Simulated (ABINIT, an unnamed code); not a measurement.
# AgBr (Fm-3m): third-order response

Which lines does AgBr (Fm-3m) show in Raman and infrared spectra?

Calculated with ABINIT 10.8.3; DFT LDA, scalar-relativistic, plane waves, PseudoDojo norm-conserving pseudopotentials.

The database entry behind the starting cell differs from later determinations by our own check (about 0.6 % short of the room-temperature cell), so it need not match the best structure at ambient conditions.

## (1) Starting point

It takes space group Fm-3m (No. 225, cubic). The conventional cell has a = 5.584 Å, b = 5.584 Å, c = 5.584 Å, α = 90.00°, β = 90.00°, γ = 90.00°. Ag has 6 Br at 2.79 Å nearest. Nearest to Br lie 6 Ag at 2.79 Å. Farther neighbours and most contacts between anions are not listed.

## (2) Relaxation

The harmonic expansion needs vanishing forces, and a free crystal bears no stress, so cell and atoms are brought to rest. Stress is more sensitive to the basis than forces are: the last 3 Ha under the cutoff are smoothed with ecutsm, and the cutoff is raised above that of the later runs.

The starting cell comes from a relaxation made beforehand in the unnamed code (LDA, PseudoDojo NC).

The input, relax.abi:

```
# relaxation
ionmov 2
optcell 2
dilatmx 1.08
ntime 40
tolmxf 1.0d-05
tolvrs 1.0d-14
prtwf 0
prtden 0
chksymtnons 0

# basis, mesh and filling
ecut 48.0
ecutsm 3.0
ngkpt 10 10 10
nshiftk 1
shiftk 0.0 0.0 0.0
istwfk *1
occopt 1
nband 13
nstep 100
diemac 9.0
prtebands 0
prtgsr 0

# cell and atoms
acell 3*1.0 Angstrom
rprim 
    0.0 2.791890183 2.791890183
    2.791890183 0.0 2.791890183
    2.791890183 2.791890183 0.0
ntypat 2
znucl 47 35
natom 2
typat 1 2
xred 
    0.0 0.0 0.0
    0.5 0.5 0.5
pp_dirpath "./pseudo"
pseudos "Ag.upf, Br.upf"
```

Launch:

```sh
$ OMP_NUM_THREADS=1 mpirun -n 8 abinit relax.abi > relax.log
```

Numbers of over 12 decimals in the logs are rounded to 6 here.

relax.abo, the main output file:

```text
[banners, grids, parts of the stress and lines that vanish by symmetry left out]
- input  file    -> relax.abi
- output file    -> relax.abo
- root for input  files -> relaxi
[...]
Symmetries : space group Fm -3 m (#225); Bravais cF (face-center cubic)
[...]
mpw =        5961          nfft =      157464          nkpt =          47
[...]
== DATASET  1 ==================================================================
[...]
cutoff_energies: {ecut:  48.0, pawecutdg:  -1.0, }
[...]
ETOT  1  -168.55126507932    -1.686E+02 2.335E-01 1.219E+04
 ETOT  2  -168.88597579804    -3.347E-01 2.725E-01 2.730E+04
 ETOT  3  -170.55263110984    -1.667E+00 1.460E-01 3.587E+03
 ETOT  4  -170.69408753965    -1.415E-01 5.826E-03 1.456E+03
 ETOT  5  -170.76545451567    -7.137E-02 1.019E-03 3.345E+02
[...]
At SCF step   20       vres2   =  4.30E-17 < tolvrs=  1.00E-14 =>converged.
[...]
sigma(1 1)=  3.79030800E-07  sigma(3 2)=  0.00000000E+00
  sigma(2 2)=  3.79030800E-07  sigma(3 1)=  0.00000000E+00
  sigma(3 3)=  3.79030800E-07  sigma(2 1)=  0.00000000E+00
[...]
convergence: {deltae:  1.202E-11, res2:  4.296E-17, residm:  3.826E-17, diffor: null, }
etotal    :  -1.70786939E+02
[...]
ETOT  1  -170.78693839997    -1.708E+02 6.948E-11 1.824E-03
[...]
At SCF step   10       vres2   =  2.01E-15 < tolvrs=  1.00E-14 =>converged.
[...]
sigma(1 1)=  3.05539240E-07  sigma(3 2)=  0.00000000E+00
  sigma(2 2)=  3.05539240E-07  sigma(3 1)=  0.00000000E+00
  sigma(3 3)=  3.05539240E-07  sigma(2 1)=  0.00000000E+00
[...]
convergence: {deltae: -2.558E-11, res2:  2.010E-15, residm:  9.658E-17, diffor: null, }
etotal    :  -1.70786939E+02
[...]
ETOT  1  -170.78693636503    -1.708E+02 1.283E-09 3.149E-02
[...]
ETOT 10  -170.78693853248    -6.253E-13 1.698E-15 4.475E-14
 ETOT 11  -170.78693853249    -1.543E-11 4.839E-16 4.584E-16
 At SCF step   11       vres2   =  4.58E-16 < tolvrs=  1.00E-14 =>converged.
[...]
sigma(1 1)= -5.21948474E-11  sigma(3 2)=  0.00000000E+00
  sigma(2 2)= -5.21948491E-11  sigma(3 1)=  0.00000000E+00
  sigma(3 3)= -5.21948457E-11  sigma(2 1)=  0.00000000E+00
[...]
convergence: {deltae: -1.543E-11, res2:  4.584E-16, residm:  4.839E-16, diffor: null, }
etotal    :  -1.70786939E+02
[...]
At Broyd/MD step   3, gradients are converged :
[...]
sigma(1 1)= -5.21948474E-11  sigma(3 2)=  0.00000000E+00
  sigma(2 2)= -5.21948491E-11  sigma(3 1)=  0.00000000E+00
  sigma(3 3)= -5.21948457E-11  sigma(2 1)=  0.00000000E+00
[...]
- sigma(1 1)= -1.53562543E-06  sigma(3 2)=  0.00000000E+00
- sigma(2 2)= -1.53562548E-06  sigma(3 1)=  0.00000000E+00
- sigma(3 3)= -1.53562538E-06  sigma(2 1)=  0.00000000E+00
[...]
fcart     -0.0000000000E+00 -0.0000000000E+00 -0.0000000000E+00
           strten     -5.2194847402E-11 -5.2194849137E-11 -5.2194845668E-11
================================================================================

[key lines of the parts left out:]
pressure_GPa:   1.5356E-06
Total energy (etotal) [Ha]= -1.70786938532492E+02
```

Elapsed: 52 s, on 8 MPI ranks of Intel Xeon 6975P-C (Granite Rapids), shared host; 6.9 min of CPU time.

Little changed from the start: no atom moved by 0.005 Å and no cell edge by 0.1 %.

Read from the output:

```yaml
volume_per_atom: 21.76 Å³
pressure: 1.54e-6 GPa
```

## (3) Ground state

The response is built on these wavefunctions, so the potential is converged far more tightly than an energy would need. The mesh is shifted off Γ, since shifted meshes converge sums over the zone faster.

The input, gs.abi:

```
# ground state
tolvrs 1.0d-16
prtden 1
prtwf 1

# basis, mesh and filling
ecut 39.0
ngkpt 8 8 8
nshiftk 4
shiftk 
    0.5 0.5 0.5
    0.5 0.0 0.0
    0.0 0.5 0.0
    0.0 0.0 0.5
istwfk *1
occopt 1
nband 13
nstep 100
diemac 9.0
prtebands 0
prtgsr 0

# cell and atoms
acell 3*1.0 Angstrom
rprim 
    0.0 2.791726477 2.791726477
    2.791726477 0.0 2.791726477
    2.791726477 2.791726477 0.0
ntypat 2
znucl 47 35
natom 2
typat 1 2
xred 
    0.0 0.0 0.0
    0.5 0.5 0.5
pp_dirpath "./pseudo"
pseudos "Ag.upf, Br.upf"
```

Launch:

```sh
$ OMP_NUM_THREADS=1 mpirun -n 8 abinit gs.abi > gs.log
```

gs.abo, the main output file:

```text
[banners, grids, parts of the stress and lines that vanish by symmetry left out]
- input  file    -> gs.abi
- output file    -> gs.abo
- root for input  files -> gsi
[...]
Symmetries : space group Fm -3 m (#225); Bravais cF (face-center cubic)
[...]
mpw =        3449          nfft =       91125          nkpt =          60
[...]
== DATASET  1 ==================================================================
[...]
cutoff_energies: {ecut:  39.0, pawecutdg:  -1.0, }
[...]
ETOT  1  -168.77899483380    -1.688E+02 2.092E-01 6.182E+03
 ETOT  2  -169.13035482289    -3.514E-01 1.659E-01 1.374E+04
 ETOT  3  -170.59239633586    -1.462E+00 1.552E-01 1.764E+03
 ETOT  4  -170.70596665173    -1.136E-01 3.241E-03 7.342E+02
 ETOT  5  -170.76468986613    -5.872E-02 7.870E-04 1.962E+02
[...]
ETOT 21  -170.78679127085    -9.379E-13 1.852E-18 1.804E-16
 ETOT 22  -170.78679127085     1.592E-12 4.961E-19 4.614E-17
 At SCF step   22       vres2   =  4.61E-17 < tolvrs=  1.00E-16 =>converged.
[...]
sigma(1 1)=  9.16684298E-06  sigma(3 2)=  0.00000000E+00
  sigma(2 2)=  9.16684298E-06  sigma(3 1)=  0.00000000E+00
  sigma(3 3)=  9.16684298E-06  sigma(2 1)=  0.00000000E+00
[...]
convergence: {deltae:  1.592E-12, res2:  4.614E-17, residm:  4.961E-19, diffor: null, }
etotal    :  -1.70786791E+02
[...]
sigma(1 1)=  9.16684298E-06  sigma(3 2)=  0.00000000E+00
  sigma(2 2)=  9.16684298E-06  sigma(3 1)=  0.00000000E+00
  sigma(3 3)=  9.16684298E-06  sigma(2 1)=  0.00000000E+00
[...]
- sigma(1 1)=  2.69697832E-01  sigma(3 2)=  0.00000000E+00
- sigma(2 2)=  2.69697832E-01  sigma(3 1)=  0.00000000E+00
- sigma(3 3)=  2.69697832E-01  sigma(2 1)=  0.00000000E+00
[...]
fcart     -0.0000000000E+00 -0.0000000000E+00 -0.0000000000E+00
           strten      9.1668429806E-06  9.1668429806E-06  9.1668429806E-06
================================================================================

[key lines of the parts left out:]
pressure_GPa:  -2.6970E-01
```

It took 20 s on 8 MPI ranks.

Read from the output:

| Quantity | Value |
| --- | --- |
| pressure | -0.2697 GPa |

The cell stands at -0.27 GPa: the relaxation ran with a smoothed and higher cutoff and on another k mesh.

## (4) Empty bands

Empty bands on the ground state's density check that the gap assumed so far is there in this cell.

The input, gap.abi:

```
# empty bands on the ground state's density
iscf -2
getden_filepath "gso_DEN"
tolwfr 1.0d-12
nbdbuf 2
prtwf 0

# basis, mesh and filling
ecut 39.0
ngkpt 12 12 12
nshiftk 1
shiftk 0.0 0.0 0.0
istwfk *1
occopt 1
nband 17
nstep 100
diemac 9.0
prtebands 0
prtgsr 0

# cell and atoms
acell 3*1.0 Angstrom
rprim 
    0.0 2.791726477 2.791726477
    2.791726477 0.0 2.791726477
    2.791726477 2.791726477 0.0
ntypat 2
znucl 47 35
natom 2
typat 1 2
xred 
    0.0 0.0 0.0
    0.5 0.5 0.5
pp_dirpath "./pseudo"
pseudos "Ag.upf, Br.upf"
```

Launch:

```sh
$ OMP_NUM_THREADS=1 mpirun -n 8 abinit gap.abi > gap.log
```

gap.abo, the main output file:

```text
[banners, grids, parts of the stress and lines that vanish by symmetry left out]
- input  file    -> gap.abi
- output file    -> gap.abo
- root for input  files -> gapi
[...]
Symmetries : space group Fm -3 m (#225); Bravais cF (face-center cubic)
[...]
mpw =        3479          nfft =       91125          nkpt =          72
[...]
== DATASET  1 ==================================================================
[...]
cutoff_energies: {ecut:  39.0, pawecutdg:  -1.0, }
[...]
-outvars: echo values of variables after computation
            acell      1.8897261259E+00  1.8897261259E+00  1.8897261259E+00 Bohr
================================================================================
```

It took 9.4 s on 8 MPI ranks; 73 s of CPU time.

Numbers from this step:

```
gap on the k-mesh : 0.3804 eV
```

In this cell the gap on the mesh is 0.38 eV, indirect (smallest direct 2.6 eV), so fixed occupations hold.

## (5) Zone-centre response

The derivative of the wavefunctions by k comes first, since the response to a field is built on it; then the field and the displacements that symmetry doesn't supply are solved at q = 0. By the 2n+1 theorem the first-order wavefunctions also give third derivatives: Raman tensors and the non-linear susceptibility.

It reads the wavefunctions written in step 3.

The input, dfpt_gamma.abi:

```
ndtset 3

# common to the responses
getwfk_filepath "gso_WFK"
kptopt 2
nqpt 1
qpt 0.0 0.0 0.0
asr 0
chneut 0

# d/dk
rfelfd1 2
rfdir1 1 1 1
iscf1 -3
tolwfr1 1.0d-20

# displacements, field
rfphon2 1
rfatpol2 1 2
rfdir2 1 1 1
rfelfd2 3
getddk2 1
tolvrs2 1.0d-10
prepanl2 1
prtden2 1

# third order
optdriver3 5
getden_filepath3 "gso_DEN"
get1den3 2
get1wf3 2
getddk3 1
d3e_pert1_elfd3 1
d3e_pert1_phon3 1
d3e_pert1_atpol3 1 2
d3e_pert1_dir3 1 1 1
d3e_pert2_elfd3 1
d3e_pert2_dir3 1 1 1
d3e_pert3_elfd3 1
d3e_pert3_dir3 1 1 1
usepead3 1
tolvrs3 1.0d-10

# basis, mesh and filling
ecut 39.0
ngkpt 8 8 8
nshiftk 4
shiftk 
    0.5 0.5 0.5
    0.5 0.0 0.0
    0.0 0.5 0.0
    0.0 0.0 0.5
istwfk *1
occopt 1
nband 13
nstep 100
diemac 9.0
prtebands 0
prtgsr 0

# cell and atoms
acell 3*1.0 Angstrom
rprim 
    0.0 2.791726477 2.791726477
    2.791726477 0.0 2.791726477
    2.791726477 2.791726477 0.0
ntypat 2
znucl 47 35
natom 2
typat 1 2
xred 
    0.0 0.0 0.0
    0.5 0.5 0.5
pp_dirpath "./pseudo"
pseudos "Ag.upf, Br.upf"
```

Launch:

```sh
$ OMP_NUM_THREADS=1 mpirun -n 8 abinit dfpt_gamma.abi > dfpt_gamma.log
```

dfpt_gamma.abo, the main output file:

```text
[banners, grids, parts of the stress and lines that vanish by symmetry left out]
- input  file    -> dfpt_gamma.abi
- output file    -> dfpt_gamma.abo
- root for input  files -> dfpt_gammai
[...]
DATASET    1 : space group Fm -3 m (#225); Bravais cF (face-center cubic)
[...]
nfft =       91125          nkpt =        1024
[...]
DATASET    2 : space group Fm -3 m (#225); Bravais cF (face-center cubic)
[...]
nfft =       91125          nkpt =        1024
[...]
DATASET    3 : space group Fm -3 m (#225); Bravais cF (face-center cubic)
[...]
mpw =        3449          nfft =       91125          nkpt =        1024
[...]
== DATASET  1 ==================================================================
[...]
cutoff_energies: {ecut:  39.0, pawecutdg:  -1.0, }
[...]
- 35.00000   7.00000  180309                  znucl, zion, pspdat
[...]
Perturbation : derivative vs k along direction   1
[...]
-ETOT  1  -28.618160772519     -2.862E+01 7.686E-01 0.000E+00
 ETOT  2  -28.934523902483     -3.164E-01 3.482E-02 0.000E+00
 ETOT  3  -28.948027312971     -1.350E-02 3.055E-03 0.000E+00
 ETOT  4  -28.948904754814     -8.774E-04 3.730E-04 0.000E+00
 ETOT  5  -28.948972722837     -6.797E-05 4.940E-05 0.000E+00
[...]
At SCF step   24   max residual=  9.99E-21 < tolwfr=  1.00E-20 =>converged.
[...]
Perturbation : derivative vs k along direction   2
[...]
-ETOT  1  -28.618160772113     -2.862E+01 7.686E-01 0.000E+00
[...]
At SCF step   24   max residual=  1.00E-20 < tolwfr=  1.00E-20 =>converged.
[...]
Perturbation : derivative vs k along direction   3
[...]
-ETOT  1  -28.618160771708     -2.862E+01 7.686E-01 0.000E+00
[...]
At SCF step   24   max residual=  9.99E-21 < tolwfr=  1.00E-20 =>converged.
[...]
1        1       1.2203488707    0.0000000000
     1        2       0.6101744353    0.0000000000
     1        3       0.6101744353    0.0000000000
     2        1       0.6101744353    0.0000000000
     2        2       1.2203488707    0.0000000000
     2        3       0.6101744353    0.0000000000
     3        1       0.6101744353    0.0000000000
     3        2       0.6101744353    0.0000000000
     3        3       1.2203488707    0.0000000000
[...]
== DATASET  2 ==================================================================
[...]
cutoff_energies: {ecut:  39.0, pawecutdg:  -1.0, }
[...]
Perturbation : displacement of atom   1   along direction   1
[...]
-ETOT  1   8.032474     -1.227E+04 5.284E+01 8.752E+02
[...]
At SCF step   13       vres2   =  4.85E-11 < tolvrs=  1.00E-10 =>converged.
[...]
Perturbation : displacement of atom   2   along direction   1
[...]
-ETOT  1   2.260340     -4.639E+02 4.338E+00 2.472E+02
[...]
At SCF step   12       vres2   =  2.28E-11 < tolvrs=  1.00E-10 =>converged.
[...]
Perturbation : homogeneous electric field along direction   1
[...]
-ETOT  1  -138.56645204910     -1.386E+02 1.357E+01 2.871E+04
[...]
At SCF step   12       vres2   =  1.95E-11 < tolvrs=  1.00E-10 =>converged.
[...]
Perturbation : homogeneous electric field along direction   2
[...]
-ETOT  1  -138.56645204741     -1.386E+02 1.357E+01 2.871E+04
[...]
At SCF step   12       vres2   =  1.95E-11 < tolvrs=  1.00E-10 =>converged.
[...]
Perturbation : homogeneous electric field along direction   3
[...]
-ETOT  1  -138.56645204570     -1.386E+02 1.357E+01 2.871E+04
[...]
ETOT 11  -147.23870860233     -5.737E-10 1.281E-09 3.538E-08
 ETOT 12  -147.23870860241     -7.813E-11 2.590E-10 1.948E-11
 At SCF step   12       vres2   =  1.95E-11 < tolvrs=  1.00E-10 =>converged.
[...]
Dielectric tensor, in cartesian coordinates,
[...]
1    4   1    4         6.9225551182        -0.0000000000
   1    4   2    4         0.0000000000        -0.0000000000
   1    4   3    4         0.0000000000        -0.0000000000
   2    4   1    4         0.0000000000        -0.0000000000
   2    4   2    4         6.9225551182        -0.0000000000
   2    4   3    4         0.0000000000        -0.0000000000
   3    4   1    4         0.0000000000        -0.0000000000
   3    4   2    4         0.0000000000        -0.0000000000
   3    4   3    4         6.9225551182        -0.0000000000
  Effective charges, in cartesian coordinates,
[...]
1    1   1    4         1.5095013252         0.0000000000
   2    1   1    4         0.0000000000         0.0000000000
   3    1   1    4        -0.0000000000         0.0000000000
   1    2   1    4        -1.5090745647         0.0000000000
   2    2   1    4         0.0000000000         0.0000000000
[...]
Effective charges, in cartesian coordinates,
[...]
2    4   1    2         0.0000000000         0.0000000000
   3    4   1    2         0.0000000000         0.0000000000
   1    4   2    2         0.0000000000         0.0000000000
   2    4   2    2        -1.5090745213         0.0000000000
   3    4   2    2        -0.0000000000         0.0000000000
   1    4   3    2        -0.0000000000         0.0000000000
   2    4   3    2        -0.0000000000         0.0000000000
   3    4   3    2        -1.5090745213         0.0000000000
  Phonon wavevector (reduced coordinates) :  0.00000  0.00000  0.00000
 Phonon energies in Hartree :
[...]
Phonon frequencies in cm-1    :
-  1.860598E+00  1.860598E+00  1.860598E+00  9.691718E+01  9.691718E+01
-  9.691718E+01
  Phonon at Gamma, with non-analyticity in the
[...]
Phonon energies in Hartree :
[...]
Phonon frequencies in cm-1    :
-  1.860598E+00  1.860598E+00  1.860634E+00  9.691718E+01  9.691718E+01
-  1.322832E+02
  Phonon at Gamma, with non-analyticity in the
[...]
Phonon energies in Hartree :
[...]
Phonon frequencies in cm-1    :
-  1.860598E+00  1.860598E+00  1.860634E+00  9.691718E+01  9.691718E+01
-  1.322832E+02
  Phonon at Gamma, with non-analyticity in the
[...]
Phonon energies in Hartree :
[...]
Phonon frequencies in cm-1    :
-  1.860598E+00  1.860598E+00  1.860634E+00  9.691718E+01  9.691718E+01
-  1.322832E+02
[...]
== DATASET  3 ==================================================================
[...]
cutoff_energies: {ecut:  39.0, pawecutdg:  -1.0, }
[...]
1          1       -0.000000000       -0.000000000       -0.000000000
[...]
1          2       -0.000000000       -0.000000000       -0.000000000
[...]
1          3       -0.000000000       -0.000000000       -0.000000000
[...]
2          1       -0.000000000       -0.000000000       -0.000000000
[...]
2          2       -0.000000000       -0.000000000       -0.000000000
[...]
2          3       -0.000000000       -0.000000000       -0.000000000
[...]
strten2     0.0000000000E+00  0.0000000000E+00  0.0000000000E+00
           strten3     0.0000000000E+00  0.0000000000E+00  0.0000000000E+00
================================================================================
```

Wall time 27 min (8 MPI ranks).

Numbers from this step:

```yaml
miss_of_the_charge_sum_rule: 4.27e-4 e
largest_acoustic_frequency_at_the_zone_centre_before_the_sum_rule: 1.86 cm⁻¹
highest_optical_zone_centre_mode_no_lo_to_term: 96.92 cm⁻¹
lowest_optical_zone_centre_mode: 96.92 cm⁻¹
mean_high_frequency_dielectric_constant: 6.923
largest_born_charge_in_size_third_of_the_trace: 1.510 e
```

Born charge (rows field, columns displacement), before the sum rule (e), principal values of the symmetric part by kind of site:

```
atom  atoms with these values    low  middle   high   mean
 Ag1                        1   1.51    1.51   1.51   1.51
 Br2                        1  -1.51   -1.51  -1.51  -1.51
```

In full for Br2:

```
-1.51  0.00  0.00
 0.00 -1.51  0.00
 0.00  0.00 -1.51
```

High-frequency dielectric tensor:

```
6.92 0.00 0.00
0.00 6.92 0.00
0.00 0.00 6.92
```

The acoustic modes at Γ come out as far as 1.9 cm⁻¹ from zero, where they should vanish, a small numerical error; the Born charges miss their sum rule by 4.3e-4 e, which is good.

(Continued in part 2 of 2.)

[Host names and launcher messages were left out of these logs when they were recorded.]

[Logs are printed without paths, hosts, clocks, repeated set-up lines and the standing remarks that a program may print on its own settings, such as how far it seeks lower states.]

[Hosts, paths, dates, database ids (printed as entryN), source tags and the programs' standing remarks are cut or masked in the printed files.]
